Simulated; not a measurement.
# Charge state −1 of Nb_Al in AlN (F-43m), part 2 of 2

One charge state (−1) of a substitutional impurity in AlN (F-43m), run in a cell of 54 host atoms with 1 Al taken out and 1 Nb put in.

Plane-wave PAW DFT, r2SCAN; relaxation and single points of a defect supercell at fixed charge in a uniform background.

So far: Set-up; Relaxing the atoms, r2SCAN.

**3. Single point on the relaxed structure**

Level of this step: plane-wave PAW DFT, r2SCAN; single point of a charged defect supercell on the structure relaxed with r2SCAN; PAW set soft_1.

The relaxed structure is kept and the sampling changed to a 2×2×2 shifted mesh. This run also reports how far each state near the gap is spread, and the spin density at the nuclei.

The sampling is now a 2×2×2 shifted mesh.

File qm1_M3.point/input.yaml:

```yaml
crystal:
  checkpoint: "../qm1_M3.relax.run"
  host: checkpoint
total_charge: -1
basis:
  ecutwfc: 500
  xc_grid: 2
hamiltonian:
  xc: r2scan
  pseudopotentials: { kind: paw, paw: { folder: soft_1 } }
kpoints:
  mp_grid: { grid: [2, 2, 2], shift: [0.5, 0.5, 0.5] }
magnetization:
  spin_polarized: true
  initial_magnetization: 3
  spin_locking: { lock_magnetization: hard }
scf:
  occupations: { method: fermi_dirac, width: 0.01 }
  max_iter: 80
output:
  forces: true
  eigenvalues: true
  charged_corrections:
    epsilon: 4.64
    static_epsilon: 8.51
    defect_position: [0.333333, 0.666667, 0.666667]
  eigenstates: { localisation: true }
  populations: true
  efg: {}
checkpoint:
  read: "../qm1_M3.relax.run"
  write: "../qm1_M3.point.run"
  compress: false
  write_wavefunctions: false
  write_every: 100000
```

Started as:

```bash
$ dft run input.yaml --threads 4 --pin off --max-ram 7536MiB --backend cpu --events-out ev --progress --plain --runs-dir out
```

Numbers of over 12 decimals in the logs are rounded to 6 here.

Log:

```text
[...]
crystal.checkpoint: the structure is that of <dir>, a `relax` run, at its step 9: its result, under r2scan at a charge of -1 e; 54 atoms read, 1 with a starting moment; crystal.structure_sha256 for this input is
Nb: output.efg is read without spin–orbit coupling, which moves field gradients at and beside such atoms by some per cent and up to a factor of two; PAW files take it under magnetization.noncollinear and magnetization.spin_orbit
[...]
Crystal: 54 atoms, lattice volume = 563.102 Å³
Basis set: ecut = 500 eV, 14331 PW (Γ), exchange–correlation on 144×144×144 points (8 copies of the dense FFT grid, shifted against one another)
Bands: 169, of which v1, the nominal top of the filled ones, is band 114 counted from 1 (113 counted from 0)
Symmetry: 1 space group operations
[...]
k-points: 4 of 8 (time reversal used)
[...]
Stability of the state it starts from, as read at its close in the collinear treatment: not read, because the mixer in use, unlike msr1, does not test its closes by its own steps (another_mixer); its run was given moments
Starting moments: Σ|m| = 3 μB on 1 of 54 sites; this step starts from the density that it was given
[...]
SCF iter  11: F=-29075.636812 eV  HF=-29075.636812 eV  |F-HF|=4.98e-9  |Δ(HF+E_count)|=   5.48e-8  Δρ=1.37e-6 (↑1.37e-6 ↓1.05e-6)  dr2=2.38e-8  dr2_τ=2.43e-10  dr2_m=1.03e-9  M=3.000 μB ∫|m|=3.140 μB  ethr=4.41e-11  ⟨swp⟩=11.6  Hψ=5995  notcnv=0
SCF 1 converged in 11 iterations: F = -29075.636812 eV  dr2 = 2.38e-8
[...]
this state was not tested for a lower state beside it, because the mixer in use, unlike msr1, does not test its closes by its own steps (another_mixer; see scf.mixing.algorithm and scf.lower_state_search)
SCF converged after 11 iterations
Magnetization: 3.0000 μB (115.0000 up, 112.0000 down)
Absolute magnetization: 3.1443 μB (∫|ρ↑−ρ↓|, with the PAW one-centre terms)
[...]
Per-site moments (μB) at R_I (Å): [(0.000569358, 0.779357), (0.00148674, 0.777887), (0.00127216, 0.769139), [... 51 left out ...]
Free energy (F): -29075.636812 eV
[...]
Internal energy: -29075.636812 eV  (E = F + TS)
E sigma→0 (E₀):  -29075.636812 eV
Fermi energy:    10.897597 (↑ 10.962776, ↓ 9.165701) eV
[...]
--- Forces (eV/Å), atoms counted from 1 ---
  atom   1  Al     0.02713778     0.03810111     0.04008853
  atom   2  N     -0.04837355    -0.01606319    -0.01649272
  [... 14 atoms left out ...]
  atom  17  Al     0.07964001    -0.08159504    -0.08133254
  atom  18  N     -0.17467493     0.02798283     0.02472198
  [... 4 atoms left out ...]
  atom  23  Al    -0.02161811    -0.01790768    -0.02236277
  [... 5 atoms left out ...]
  atom  29  Al    -0.07936332     0.08109324    -0.08048194
  atom  30  N      0.02597030    -0.17405819     0.02614009
  [... 2 atoms left out ...]
  atom  33  Al    -0.08229947    -0.08128028     0.08037517
  atom  34  N      0.02562167     0.02781310    -0.17399793
  atom  35  Nb     0.09542097     0.09824054     0.09497238
  atom  36  N     -0.02654243    -0.02384572    -0.02653839
  [... 16 atoms left out ...]
  atom  53  Al    -0.01879104    -0.02342372    -0.02381180
  [... 1 atom left out ...]
  max |Σ_I F_I| component: 1.50e-2 eV/Å
--- PAW observables at the nuclei: V_zz in 10²¹ V/m², potentials from the cell's mean, atoms counted from 1 ---
  [... 32 lines on atoms farther from the defect left out ...]
  atom  17  Al V_zz =    -0.523259   η = 0.2870   by run symmetry: allowed
            electrostatic potential = -1231.272579 V   contact ρ = 10107.875976 e/Å³   contact ρ_s (e/Å³): all electrons +0.000003, valence -0.003246
  atom  18  N  V_zz =    -1.417931   η = 0.9126   by run symmetry: allowed
[...]
atom  23  Al V_zz =    -1.077131   η = 0.5642   by run symmetry: allowed
[...]
atom  29  Al V_zz =    -0.523963   η = 0.2903   by run symmetry: allowed
[...]
atom  30  N  V_zz =    -1.417334   η = 0.9133   by run symmetry: allowed
[...]
atom  33  Al V_zz =    -0.524039   η = 0.2872   by run symmetry: allowed
[...]
atom  34  N  V_zz =    -1.418175   η = 0.9127   by run symmetry: allowed
[...]
atom  35  Nb V_zz =    -8.920026   η = 0.0014   by run symmetry: allowed
[...]
atom  36  N  V_zz =    -0.105457   η = 0.0148   by run symmetry: allowed
[...]
atom  53  Al V_zz =    -1.075424   η = 0.5682   by run symmetry: allowed
[...]
--- Charged-cell corrections in eV (Makov–Payne, q = -1.000 e, ε = 4.640 of the electrons, 8.510 with the ions) ---
[...]
E_corr1          = +0.542727  (monopole, q²α_M/2εL)
  F Makov-Payne    = n/a  (the rows are of the electrons' constant alone; dft place-levels tells what screens the charge)
[...]
--- Band table (eV; the first three rows and the last of 8) ---
[...]
[... further k-points left out ...]
--- Löwdin populations: 54 sites ---
  site symbol       q [e]    m [muB]
     0     Al      1.8981     0.0052
     1      N      6.0556     0.0021
  [... 14 atoms left out ...]
    16     Al      1.9630     0.0893
    17      N      5.9538     0.0161
  [... 4 atoms left out ...]
    22     Al      1.9184     0.0203
  [... 5 atoms left out ...]
    28     Al      1.9630     0.0892
    29      N      5.9537     0.0161
  [... 2 atoms left out ...]
    32     Al      1.9630     0.0893
    33      N      5.9538     0.0161
    34     Nb     12.2016     1.9103
    35      N      6.0299     0.0970
  [... 16 atoms left out ...]
    52     Al      1.9184     0.0203
  [... 1 atom left out ...]
  spilling = 0.008229 (of n_electrons = 227.000000)
```

Run time: 2.1 min. Hardware: 4 threads of Arm Neoverse V1, shared host; peak memory 3.1 GiB; 8 min of CPU time.

In the SCF lines HF is the Harris–Foulkes energy and dr2 the Hartree energy of the density residual, in eV; the loop may stop once dr2 is under the threshold and the program's other checks hold. Hψ counts applications of the Hamiltonian.

Under r2SCAN at a 2×2×2 shifted mesh the largest force component on this structure is 0.17 eV/Å, so it isn't at rest in these settings.

From eigenstates.tsv, first k-point; energies on the run's zero. The participation number counts the atoms that a state is spread over, of 54; bands count from 0.

| spin | band | energy (eV) | occupation | participation | largest share on | share |
| --- | --- | --- | --- | --- | --- | --- |
| down | 106 | 6.707 | 1.00 | 26.1 | N36 | 0.10 |
| down | 107 | 6.817 | 1.00 | 27.4 | N30 | 0.10 |
| down | 108 | 6.818 | 1.00 | 27.4 | N34 | 0.09 |
| down | 109 | 6.926 | 1.00 | 5.0 | N36 | 0.41 |
| down | 110 | 7.036 | 1.00 | 20.0 | N54 | 0.12 |
| down | 111 | 7.036 | 1.00 | 20.0 | N32 | 0.13 |
| down | 112 | 11.919 | 0.00 | 18.8 | Nb35 | 0.18 |
| down | 113 | 11.942 | 0.00 | 17.5 | Nb35 | 0.21 |
| down | 114 | 11.942 | 0.00 | 17.5 | Nb35 | 0.21 |
| down | 115 | 12.289 | 0.00 | 49.4 | Nb35 | 0.05 |
| down | 116 | 12.527 | 0.00 | 6.8 | Nb35 | 0.36 |
| up | 109 | 6.782 | 1.00 | 29.3 | N18 | 0.07 |
| up | 110 | 6.991 | 1.00 | 20.8 | N54 | 0.11 |
| up | 111 | 6.991 | 1.00 | 20.8 | N32 | 0.12 |
| up | 112 | 10.197 | 1.00 | 8.6 | Nb35 | 0.28 |
| up | 113 | 10.490 | 1.00 | 2.9 | Nb35 | 0.57 |
| up | 114 | 10.490 | 1.00 | 2.9 | Nb35 | 0.57 |
| up | 115 | 11.819 | 0.00 | 8.7 | Nb35 | 0.31 |
| up | 116 | 11.819 | 0.00 | 8.7 | Nb35 | 0.31 |
| up | 117 | 12.134 | 0.00 | 46.2 | Al9 | 0.04 |
| up | 118 | 12.378 | 0.00 | 51.6 | Al37 | 0.03 |
| up | 119 | 12.505 | 0.00 | 41.3 | Nb35 | 0.07 |

Under r2SCAN at the first k-point of a 2×2×2 shifted mesh, the highest filled state is spin up, spread over 3 of 54 atoms, and the lowest empty one, 1.33 eV above it, is spin up, spread over 9 of 54 atoms.

Valence electrons by atom (Löwdin), nearest atoms first, with the excess over far atoms of the same element, which can also hold differences between inequivalent host sites (the log counts sites from 0):

| atom | distance from the centre (Å) | electrons | excess |
| --- | --- | --- | --- |
| Nb35 | 0.27 | 12.202 | - |
| N36 | 2.03 | 6.030 | -0.029 |
| N34 | 2.10 | 5.954 | -0.105 |
| N30 | 2.10 | 5.954 | -0.105 |
| N18 | 2.11 | 5.954 | -0.105 |
| Al33 | 3.06 | 1.963 | 0.063 |
| Al29 | 3.06 | 1.963 | 0.063 |
| Al17 | 3.06 | 1.963 | 0.063 |

The largest moments in the atoms' spheres: Nb35 0.84, N36 0.06, N16 0.03, N28 0.03, N12 0.03, N18 0.01 μB.

Contact couplings A = (2/3) μ0 ge μB gN μN ρs / (2S h), for each element's most abundant magnetic isotope:

| atom | isotope | distance from the centre (Å) | contact spin density (e/Å³) | A (MHz) |
| --- | --- | --- | --- | --- |
| Nb35 | 93Nb | 0.27 | 0.137 | 7.4 |
| N16 | 14N | 3.66 | 0.436 | 7.0 |
| N12 | 14N | 3.66 | 0.436 | 7.0 |
| N28 | 14N | 3.65 | 0.436 | 7.0 |
| N36 | 14N | 2.03 | 0.325 | 5.2 |
| Al31 | 27Al | 3.09 | 0.0762 | 4.4 |
| Al53 | 27Al | 3.09 | 0.0762 | 4.4 |
| Al23 | 27Al | 3.09 | 0.0761 | 4.4 |
| Al5 | 27Al | 3.13 | 0.0654 | 3.8 |
| Al47 | 27Al | 3.13 | 0.0653 | 3.8 |

From the caveats of place-levels on the r2SCAN run of this state at a 2×2×2 shifted mesh, each cut to its opening words:

- charge −1 (3 μB): its alignment with the host at atomic sites is doubtful: the mean over the far sites moves by +0.1956 eV from their farther parts to their nearer, more than [...]
- charge −1 (3 μB): flagged: stability check not made

**4. What came out**

* charge: −1
* total moment: 3.00 μB, locked in the input
* energy gained in the first finished relaxation of this state as set up: 2.89 eV, from the randomly displaced start
* largest displacement from the ideal sites: 0.27 Å
* neighbours of Nb35: N 2.04, N 2.04, N 2.04, N 2.30, Al 2.84, Al 2.84, Al 2.84 Å
* move of Nb35 off its site: 0.27 Å
* highest filled state at the first k-point: spin up, spread over 3 of 54 atoms
* lowest empty state at the first k-point: 1.33 eV above it, spin up, spread over 9 of 54 atoms

What this shows: At charge −1 the cell relaxes by 2.89 eV from its start (a figure that depends in part on that start) in its first finished relaxation; after the last one (r2SCAN) atoms stand up to 0.27 Å from the ideal sites; at the first k-point the highest filled state is spread over 3 of 54 atoms and the lowest empty one lies 1.33 eV above it. place-levels (r2SCAN) holds charge −1 at 3 μB (lowest) and 1 μB (0.13 eV over the lowest), and puts (0/−1) at 3.96 eV above the valence top, with a gap of 3.92 eV. The energy fell by 2.894 eV from the randomly displaced start; against the sites as typed, Nb35 ends farthest off, by 0.27 Å, once the mean shift is taken out. Against a neutral run at the same places, place-levels reads the difference in charge as narrow (0.79 Å where it is widest against the cell, wide from 1.31 Å); the carrier so read can be that of either run. Keep in mind: r2SCAN makes the gap too small and tends to spread out bound carriers; force components of up to 0.17 eV/Å remain in a run at the final settings.

[Logs are printed without paths, hosts, clocks, repeated set-up lines and the standing remarks that a program may print on its own settings, such as how far it seeks lower states.]

[Hosts, paths, dates, database ids (printed as entryN), source tags and the programs' standing remarks are cut or masked in the printed files.]

[A defect's name tells the site on which it was built; relaxed atoms can leave that site.]

[For some hosts the program warned that the k-mesh of the response run may be too coarse for force constants and the static dielectric constant; such warnings are not shown here.]
